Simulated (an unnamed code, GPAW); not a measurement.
# Li2Ti3O7 (P2_1/m): the host for defect calculations, part 2 of 3

Before any defect goes in: Li2Ti3O7 (P2_1/m) at rest, and how it screens a charge.

unnamed code; plane-wave PAW DFT, PBEsol; relaxation of the host's cell and atoms (the session's first sound run).

So far: The structure; Host cell relaxation.

## Step 3: Dielectric tensors of the host

The response to a uniform electric field gives the electronic dielectric tensor.

This step: plane-wave PAW DFPT, PBEsol; dielectric tensors, Born charges and zone-centre modes of the host (unnamed code).

Input file eps/input.yaml:

```yaml
crystal:
  lattice:
    - [7.519551358, 0.0, 0.0053965529]
    - [0.0, 3.725679654, 0.0]
    - [-1.2105907647, 0.0, 9.2392814742]
  atoms:
    - { symbol: Li, position: [0.6004740404, 0.75, 0.8259252799] }
    - { symbol: Li, position: [0.3995259596, 0.25, 0.1740747201] }
    - { symbol: Li, position: [0.424624653, 0.75, 0.4053560805] }
    - { symbol: Li, position: [0.575375347, 0.25, 0.5946439195] }
    - { symbol: Ti, position: [0.1642580811, 0.75, 0.9679213865] }
    - { symbol: Ti, position: [0.8357419189, 0.25, 0.0320786135] }
    - { symbol: Ti, position: [0.2656436852, 0.75, 0.6593168227] }
    - { symbol: Ti, position: [0.7343563148, 0.25, 0.3406831773] }
    - { symbol: Ti, position: [0.0513192327, 0.75, 0.2786431231] }
    - { symbol: Ti, position: [0.9486807673, 0.25, 0.7213568769] }
    - { symbol: O, position: [0.2561550687, 0.75, 0.1643142731] }
    - { symbol: O, position: [0.7438449313, 0.25, 0.8356857269] }
    - { symbol: O, position: [0.1775086704, 0.75, 0.4501013307] }
    - { symbol: O, position: [0.8224913296, 0.25, 0.5498986693] }
    - { symbol: O, position: [0.4910311643, 0.75, 0.6246303796] }
    - { symbol: O, position: [0.5089688357, 0.25, 0.3753696204] }
    - { symbol: O, position: [0.3538621883, 0.75, 0.8720554038] }
    - { symbol: O, position: [0.6461378117, 0.25, 0.1279445962] }
    - { symbol: O, position: [0.0073700515, 0.75, 0.7580077252] }
    - { symbol: O, position: [0.9926299485, 0.25, 0.2419922748] }
    - { symbol: O, position: [0.8032625304, 0.75, 0.3349441874] }
    - { symbol: O, position: [0.1967374696, 0.25, 0.6650558126] }
    - { symbol: O, position: [0.9051695791, 0.75, 0.0482977357] }
    - { symbol: O, position: [0.0948304209, 0.25, 0.9517022643] }
basis:
  ecutwfc: 420
hamiltonian:
  xc: pbesol
kpoints:
  mp_grid: { grid: [4, 7, 3] }
scf:
  occupations: { method: fixed }
  max_iter: 100
phonons:
  method: dfpt
  dielectric: true
  rigid_motions: translations
```

The run is started by

```
> dft run input.yaml --threads 8 --pin off --max-ram 14131MiB --backend cpu --events-out ev --progress --plain --runs-dir out
```

Numbers of over 12 decimals in the logs are rounded to 6 here.

The log of the run:

```text
[...]
Crystal: 24 atoms, lattice volume = 258.867 Å³
Basis set: ecut = 420 eV, 5067 PW (Γ), exchange–correlation on 108×60×128 points (8 copies of the dense FFT grid, shifted against one another)
Bands: 108, of which v1, the nominal top of the filled ones, is band 84 counted from 1 (83 counted from 0)
Symmetry: 4 space group operations
k-points: 43 of 84 (irreducible under 1 space group operation, time reversal used)
[...]
SCF iter   1: F=—  HF=-23541.174940 eV  |F-HF|=—  |Δ(HF+E_count)|=         —  Δρ=1.62e-2  dr2=6.01e-1  ethr=1.77e-3  ⟨swp⟩=4.0  Hψ=15257  notcnv=0  defer=823
[...]
SCF iter  15: F=-23541.047569 eV  HF=-23541.047569 eV  |F-HF|=3.64e-12  |Δ(HF+E_count)|=  9.09e-11  Δρ=1.13e-7  dr2=4.24e-11  ethr=1.00e-12  ⟨swp⟩=13.4  Hψ=27259  notcnv=0
SCF 1 converged in 15 iterations: F = -23541.047569 eV  dr2 = 4.24e-11
[...]
NSCF: frozen V_eff on 8 k-points
DFPT response loops at Γ: preconditioner auto → Resta (q_TF=auto, 2.539 Å⁻¹)  ε∞=4.4 (no band partly filled); β = 1.00, the filter's whole step (`scf.mixing.beta` (0.50) is not read by the response loops at its default; [...]
SCF converged after 15 iterations
Free energy (F): -23541.047569 eV
[...]
Internal energy: -23541.047569 eV  (E = F + TS)
E sigma→0 (E₀):  -23541.047569 eV
Fermi energy:    5.981168 eV
[...]
--- Band table (eV; the first three rows and the last of 43) ---
[...]
[... further k-points left out ...]
--- Phonons (Γ-DFPT): 36 representative perturbations + reference, on 43 of 84 k-points (Σ response iterations 179) ---
  k mesh reduced under 1 symmetry operation, with k and −k counted as one. Each operation leaves every solved perturbation unchanged. A smaller set is not considered because the run solves the response to a homogeneous field
  ASR residual: 3.065e-4 → 0.000e0 eV/Å²; symmetrization residual: 1.361e-5 eV/Å²
  ASR residual per site (eV/Å²): 4.04e-5 4.04e-5 3.07e-4 3.07e-4 1.70e-5 1.70e-5 1.80e-5 1.80e-5 1.23e-5 1.23e-5 4.86e-5 4.86e-5 7.23e-5 7.23e-5 1.73e-4 1.73e-4 5.04e-5 5.04e-5 1.17e-4 1.17e-4 2.82e-5 2.82e-5 9.24e-5 9.24e-5
  Γ frequencies (cm⁻¹): 0.00 0.00 0.00 115.13 123.21 141.27 141.61 151.80 173.48 173.72 186.55 189.77 200.91 204.98 213.58 219.80 221.68 231.96 234.00 241.61 247.30 261.33 265.65 270.50 272.49 273.77 275.86 276.29 293.24 296.49 300.73 304.29 317.66 321.38 [...]
  ε∞ (high-frequency dielectric tensor):
        4.214789    -0.000000    -0.253475
       -0.000000     5.242349     0.000000
       -0.253476     0.000000     5.409160
  ε⁰ (static dielectric tensor: ions relaxed, cell fixed):
       11.668119    -0.000000    -3.111789
       -0.000000    23.426816     0.000000
       -3.111790     0.000000    33.423853
  ε⁰ − ε∞ (ionic part):
        7.453329    -0.000000    -2.858314
       -0.000000    18.184467     0.000000
       -2.858314     0.000000    28.014693
  softest optical mode at Γ: 115.13 cm⁻¹; the repairs (sum rule, projections) moved no ω² at Γ by more than (7.12 cm⁻¹)²
  Born effective charges Z* (e; rows j = field, columns β = displacement):
    site 0:
         1.64068    0.00000    0.43444
         0.00000    1.00744    0.00000
         0.15566    0.00000    0.94153
    site 1:
         1.64068    0.00000    0.43444
         0.00000    1.00744    0.00000
         0.15566    0.00000    0.94153
    site 2:
         1.38857   -0.00000   -0.34261
         0.00000    0.98038    0.00000
         0.15169    0.00000    1.12654
    site 3:
         1.38857   -0.00000   -0.34261
         0.00000    0.98038    0.00000
         0.15169    0.00000    1.12654
    site 4:
         3.21459   -0.00000   -0.68772
        -0.00000    5.51440    0.00000
        -1.21670    0.00000    5.58520
    site 5:
         3.21459   -0.00000   -0.68772
        -0.00000    5.51440    0.00000
        -1.21670    0.00000    5.58520
    site 6:
         4.06920   -0.00000   -0.73045
         0.00000    5.74300    0.00000
         0.32475    0.00000    6.19368
    site 7:
         4.06920   -0.00000   -0.73045
         0.00000    5.74300    0.00000
         0.32475    0.00000    6.19368
    site 8:
         3.88411    0.00000    0.09838
        -0.00000    5.52230    0.00000
        -0.52938    0.00000    5.54600
    site 9:
         3.88411    0.00000    0.09838
        -0.00000    5.52230    0.00000
        -0.52938    0.00000    5.54600
    site 10:
        -2.09996    0.00000    0.20191
[...]
site 11:
[...]
site 12:
[...]
site 13:
[...]
site 14:
[...]
site 15:
[...]
site 16:
[...]
site 17:
[...]
site 18:
[...]
site 19:
[...]
site 20:
[...]
site 21:
[...]
site 22:
[...]
site 23:
[...]
Z* charge neutrality: 2.432e-5 e pre-enforcement
  k-mesh period / interband length: 26.1 Å / 1.27 Å = 20.49 at k = (-0.5000, 0.1429, 0.3333), direct gap 3.429 eV — 14 or more, which is no proof of convergence
  optical modes at Γ without the LO–TO term, one row a degenerate level:
      ω (cm⁻¹)  modes    IR ((D/Å)²/amu)
[...]
and 43 stable rows of less than 1 % of the strongest line; every row is in the event stream and, under method: dfpt, the table optical_modes.tsv
  optical modes at Γ + LO–TO along q̂ = [1.0000, 0.0000, 0.0000]:
      ω (cm⁻¹)  modes    IR ((D/Å)²/amu)
[...]
optical modes at Γ + LO–TO along q̂ = [0.0000, 1.0000, 0.0000]:
      ω (cm⁻¹)  modes    IR ((D/Å)²/amu)
[...]
optical modes at Γ + LO–TO along q̂ = [0.0000, 0.0000, 1.0000]:
      ω (cm⁻¹)  modes    IR ((D/Å)²/amu)
[...]
408.90      1            18.3296
        419.19      1             4.9172
        436.41      1            19.7252
        455.43      1           227.5823
        472.11      1             5.8084
        527.31      1            30.8091
        536.98      1            26.6946
        594.65      1             8.6605
        697.77      1            38.2927
        744.70      1            37.9451
        808.39      1           100.2623
        947.71      1           151.8036
[...]
```

The job ended after 14 min (8 threads of Intel Xeon Platinum 8488C (Sapphire Rapids), shared host; peak memory 5.8 GiB; 1.7 h of CPU time).

In the SCF lines HF is the Harris–Foulkes energy and dr2 the Hartree energy of the density residual, in eV; the loop may stop once dr2 is under the threshold and the program's other checks hold. Hψ counts applications of the Hamiltonian.

Electronic dielectric tensor:

```
 4.21  0.00 -0.25
 0.00  5.24  0.00
-0.25  0.00  5.41
```

Static dielectric tensor:

```
11.67  0.00 -3.11
 0.00 23.43  0.00
-3.11  0.00 33.42
```

The principal values of the electronic dielectric tensor are 4.16, 5.24 and 5.46. The principal values of the static dielectric tensor are 11.23, 23.43 and 33.86.

## Step 4: Defect free supercell on its symmetric sites

This cell, the one that will hold the defects, is built from the relaxed host. It is run at the k-points of the defect runs; forces that show here come from the change of settings, chiefly the coarser sampling.

This step: plane-wave PAW DFT, PBEsol; single point of the defect-free supercell (unnamed code).

System of this step: Li2Ti3O7. The cell holds 48 atoms: 8 Li, 12 Ti and 28 O. Cell: a = 7.520 Å, b = 7.451 Å, c = 9.318 Å, α = 90.0°, β = 97.4°, γ = 90.0°.

Input file pristine.point/input.yaml:

```yaml
crystal:
  lattice:
    - [7.519551358, 0.0, 0.0053965529]
    - [0.0, 7.4513593081, 0.0]
    - [-1.2105907647, 0.0, 9.2392814742]
  atoms:
    - { symbol: Li, position: [0.6004740404, 0.375, 0.8259252799] }
    - { symbol: Li, position: [0.3995259596, 0.125, 0.1740747201] }
    - { symbol: Li, position: [0.424624653, 0.375, 0.4053560805] }
    - { symbol: Li, position: [0.575375347, 0.125, 0.5946439195] }
    - { symbol: Ti, position: [0.1642580811, 0.375, 0.9679213865] }
    - { symbol: Ti, position: [0.8357419189, 0.125, 0.0320786135] }
    - { symbol: Ti, position: [0.2656436852, 0.375, 0.6593168227] }
    - { symbol: Ti, position: [0.7343563148, 0.125, 0.3406831773] }
    - { symbol: Ti, position: [0.0513192327, 0.375, 0.2786431231] }
    - { symbol: Ti, position: [0.9486807673, 0.125, 0.7213568769] }
    - { symbol: O, position: [0.2561550687, 0.375, 0.1643142731] }
    - { symbol: O, position: [0.7438449313, 0.125, 0.8356857269] }
    - { symbol: O, position: [0.1775086704, 0.375, 0.4501013307] }
    - { symbol: O, position: [0.8224913296, 0.125, 0.5498986693] }
    - { symbol: O, position: [0.4910311643, 0.375, 0.6246303796] }
    - { symbol: O, position: [0.5089688357, 0.125, 0.3753696204] }
    - { symbol: O, position: [0.3538621883, 0.375, 0.8720554038] }
    - { symbol: O, position: [0.6461378117, 0.125, 0.1279445962] }
    - { symbol: O, position: [0.0073700515, 0.375, 0.7580077252] }
    - { symbol: O, position: [0.9926299485, 0.125, 0.2419922748] }
    - { symbol: O, position: [0.8032625304, 0.375, 0.3349441874] }
    - { symbol: O, position: [0.1967374696, 0.125, 0.6650558126] }
    - { symbol: O, position: [0.9051695791, 0.375, 0.0482977357] }
    - { symbol: O, position: [0.0948304209, 0.125, 0.9517022643] }
    - { symbol: Li, position: [0.6004740404, 0.875, 0.8259252799] }
    - { symbol: Li, position: [0.3995259596, 0.625, 0.1740747201] }
    - { symbol: Li, position: [0.424624653, 0.875, 0.4053560805] }
    - { symbol: Li, position: [0.575375347, 0.625, 0.5946439195] }
    - { symbol: Ti, position: [0.1642580811, 0.875, 0.9679213865] }
    - { symbol: Ti, position: [0.8357419189, 0.625, 0.0320786135] }
    - { symbol: Ti, position: [0.2656436852, 0.875, 0.6593168227] }
    - { symbol: Ti, position: [0.7343563148, 0.625, 0.3406831773] }
    - { symbol: Ti, position: [0.0513192327, 0.875, 0.2786431231] }
    - { symbol: Ti, position: [0.9486807673, 0.625, 0.7213568769] }
    - { symbol: O, position: [0.2561550687, 0.875, 0.1643142731] }
    - { symbol: O, position: [0.7438449313, 0.625, 0.8356857269] }
    - { symbol: O, position: [0.1775086704, 0.875, 0.4501013307] }
    - { symbol: O, position: [0.8224913296, 0.625, 0.5498986693] }
    - { symbol: O, position: [0.4910311643, 0.875, 0.6246303796] }
    - { symbol: O, position: [0.5089688357, 0.625, 0.3753696204] }
    - { symbol: O, position: [0.3538621883, 0.875, 0.8720554038] }
    - { symbol: O, position: [0.6461378117, 0.625, 0.1279445962] }
    - { symbol: O, position: [0.0073700515, 0.875, 0.7580077252] }
    - { symbol: O, position: [0.9926299485, 0.625, 0.2419922748] }
    - { symbol: O, position: [0.8032625304, 0.875, 0.3349441874] }
    - { symbol: O, position: [0.1967374696, 0.625, 0.6650558126] }
    - { symbol: O, position: [0.9051695791, 0.875, 0.0482977357] }
    - { symbol: O, position: [0.0948304209, 0.625, 0.9517022643] }
basis:
  ecutwfc: 420
  xc_grid: 2
hamiltonian:
  xc: pbesol
kpoints:
  mp_grid: { grid: [1, 1, 1] }
scf:
  occupations: { method: fermi_dirac, width: 0.01 }
  max_iter: 80
output:
  forces: true
```

The log of the run:

```text
[...]
Crystal: 48 atoms, lattice volume = 517.734 Å³
Basis set: ecut = 420 eV, 10139 PW (Γ), exchange–correlation on 108×100×128 points (8 copies of the dense FFT grid, shifted against one another)
Bands: 216, of which v1, the nominal top of the filled ones, is band 168 counted from 1 (167 counted from 0)
Symmetry: 8 space group operations
[...]
k-points: 1
[...]
SCF iter   1: F=—  HF=-47083.304997 eV  |F-HF|=—  |Δ(HF+E_count)|=         —  Δρ=1.79e-2  dr2=1.43e0  ethr=1.77e-3  ⟨swp⟩=6.0  Hψ=770  notcnv=0  defer=20
[...]
SCF iter  10: F=-47083.000837 eV  HF=-47083.000837 eV  |F-HF|=2.12e-7  |Δ(HF+E_count)|=   1.19e-7  Δρ=8.78e-6  dr2=4.08e-7  ethr=1.54e-10  ⟨swp⟩=4.0  Hψ=640  notcnv=0
SCF 1 converged in 10 iterations: F = -47083.000837 eV  dr2 = 4.08e-7
[...]
SCF converged after 10 iterations
Free energy (F): -47083.000837 eV
[...]
Internal energy: -47083.000837 eV  (E = F + TS)
E sigma→0 (E₀):  -47083.000837 eV
Fermi energy:    7.544031 eV
[...]
--- Forces (eV/Å), atoms counted from 1 ---
  atom   1  Li    -0.02117021     0.00000000    -0.00278556
  atom   2  Li     0.02117021    -0.00000000     0.00278556
  atom   3  Li     0.02099071     0.00000000    -0.00017167
  atom   4  Li    -0.02099071    -0.00000000     0.00017167
  atom   5  Ti     0.09708595    -0.00000000     0.08339368
  atom   6  Ti    -0.09708595     0.00000000    -0.08339368
  atom   7  Ti     0.02817715     0.00000000    -0.12558152
  atom   8  Ti    -0.02817715    -0.00000000     0.12558152
  atom   9  Ti     0.02674463     0.00000000    -0.04170640
  atom  10  Ti    -0.02674463    -0.00000000     0.04170640
  atom  11  O     -0.11444115     0.00000000    -0.01807586
  atom  12  O      0.11444115    -0.00000000     0.01807586
  atom  13  O      0.09842238    -0.00000000     0.14278907
  atom  14  O     -0.09842238     0.00000000    -0.14278907
  atom  15  O      0.04251996     0.00000000    -0.03505457
  atom  16  O     -0.04251996    -0.00000000     0.03505457
  atom  17  O      0.01940699     0.00000000    -0.11493759
  atom  18  O     -0.01940699    -0.00000000     0.11493759
  atom  19  O     -0.07492220    -0.00000000     0.14247734
  atom  20  O      0.07492220     0.00000000    -0.14247734
  atom  21  O      0.05991662    -0.00000000     0.00492915
  atom  22  O     -0.05991662     0.00000000    -0.00492915
  atom  23  O     -0.09511134    -0.00000000     0.00694851
  atom  24  O      0.09511134     0.00000000    -0.00694851
  atom  25  Li    -0.02117021     0.00000000    -0.00278556
  atom  26  Li     0.02117021    -0.00000000     0.00278556
  atom  27  Li     0.02099071     0.00000000    -0.00017167
  atom  28  Li    -0.02099071    -0.00000000     0.00017167
  atom  29  Ti     0.09708595    -0.00000000     0.08339368
  atom  30  Ti    -0.09708595     0.00000000    -0.08339368
  atom  31  Ti     0.02817715     0.00000000    -0.12558152
  atom  32  Ti    -0.02817715    -0.00000000     0.12558152
  atom  33  Ti     0.02674463     0.00000000    -0.04170640
  atom  34  Ti    -0.02674463    -0.00000000     0.04170640
  atom  35  O     -0.11444115     0.00000000    -0.01807586
  atom  36  O      0.11444115    -0.00000000     0.01807586
  atom  37  O      0.09842238    -0.00000000     0.14278907
  atom  38  O     -0.09842238     0.00000000    -0.14278907
  atom  39  O      0.04251996     0.00000000    -0.03505457
  atom  40  O     -0.04251996    -0.00000000     0.03505457
  atom  41  O      0.01940699     0.00000000    -0.11493759
  atom  42  O     -0.01940699    -0.00000000     0.11493759
  atom  43  O     -0.07492220    -0.00000000     0.14247734
  atom  44  O      0.07492220     0.00000000    -0.14247734
  atom  45  O      0.05991662    -0.00000000     0.00492915
  atom  46  O     -0.05991662     0.00000000    -0.00492915
  atom  47  O     -0.09511134    -0.00000000     0.00694851
  atom  48  O      0.09511134     0.00000000    -0.00694851
  max |Σ_I F_I| component: 2.78e-17 eV/Å
```

The job ended after 1.2 s (8 threads; peak memory 0.75 GiB; 6.9 s of CPU time).

Force (size) by element, in eV/Å:

```tsv
element	atoms	mean	spread (r.m.s.)	least	largest
Li	8	0.021	0.000	0.021	0.021
Ti	12	0.102	0.037	0.050	0.129
O	28	0.111	0.042	0.055	0.173
```

The atoms with the largest values:

```tsv
atom	x, y, z (Å)	force (eV/Å)
O13	0.79, 2.79, 4.16	0.098, 0.000, 0.143
O14	5.52, 0.93, 5.09	-0.098, 0.000, -0.143
O37	0.79, 6.52, 4.16	0.098, 0.000, 0.143
O38	5.52, 4.66, 5.09	-0.098, 0.000, -0.143
O19	-0.86, 2.79, 7.00	-0.075, 0.000, 0.142
O43	-0.86, 6.52, 7.00	-0.075, 0.000, 0.142
O44	7.17, 4.66, 2.24	0.075, 0.000, -0.142
O20	7.17, 0.93, 2.24	0.075, 0.000, -0.142
```

The largest force, 0.17 eV/Å, shows that the atoms would still move at this level, mesh and basis.

(Continued in part 3 of 3.)

[Logs are printed without paths, hosts, clocks, repeated set-up lines and the standing remarks that a program may print on its own settings, such as how far it seeks lower states.]

[Hosts, paths, dates, database ids (printed as entryN), source tags and the programs' standing remarks are cut or masked in the printed files.]

[Runs of the host that timed out are not shown.]

[For some hosts the program warned that the k-mesh of the response run may be too coarse for force constants and the static dielectric constant; such warnings are not always shown.]
